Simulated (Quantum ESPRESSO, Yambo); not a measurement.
KCl (Sylvite), treated twice.

```
K Cl
1.0
     0.00000    3.14647    3.14647
     3.14647    0.00000    3.14647
     3.14647    3.14647    0.00000
K Cl
1 1
Cartesian
  0.0000 0.0000 0.0000
  3.1465 3.1465 3.1465
```

The cell and positions come from the Crystallography Open Database and are kept as given unless a step says otherwise.

The first (Yambo, G0W0 on PBE, norm-conserving files, 4×4×4 mesh, 99 bands, screening to 122.5 eV, Godby-Needs plasmon pole) moved the gap on the mesh from 5.19 eV to 8.00 eV.

Q: What gap does the second give (Yambo, evGW on PBE, norm-conserving files, 4×4×4 mesh, 99 bands, screening to 122.5 eV, Godby-Needs plasmon pole, carried to self-consistency)?

9.12 eV, that is +1.13 eV from the first. Updating W too weakens the screening and widens the gap further.

Measured cost of this study's runs, whether or not they are used above (PBE, KCl, 2 atoms, cutoff 66 Ry), all on 4 MPI ranks of Arm Neoverse V1, shared host:

| program | run | k-mesh | bands | runs | wall time |
| --- | --- | --- | --- | --- | --- |
| Quantum ESPRESSO's pw.x | SCF | 6×6×6 | – | 1 | 5.4 s |
| Quantum ESPRESSO's pw.x | states at fixed density | 4×4×4 | 99 | 1 | 7 s |

Each time is that of one step. Some steps read the files of earlier runs, which need not all be listed here.

[Paths, hosts, dates, memory and timing lines, banners, echoed tables and standing remarks are left out of the program output.]

[Logs are printed without paths, hosts, clocks, repeated set-up lines and the standing remarks that a program may print on its own settings, such as how far it seeks lower states.]

[Runs of the session that timed out or met a known fault of the program may be left out.]

[Hosts, paths, dates, database ids (printed as entryN), source tags and the programs' standing remarks are cut or masked in the printed files.]

[This study's Quantum ESPRESSO runs used version 7.5.]
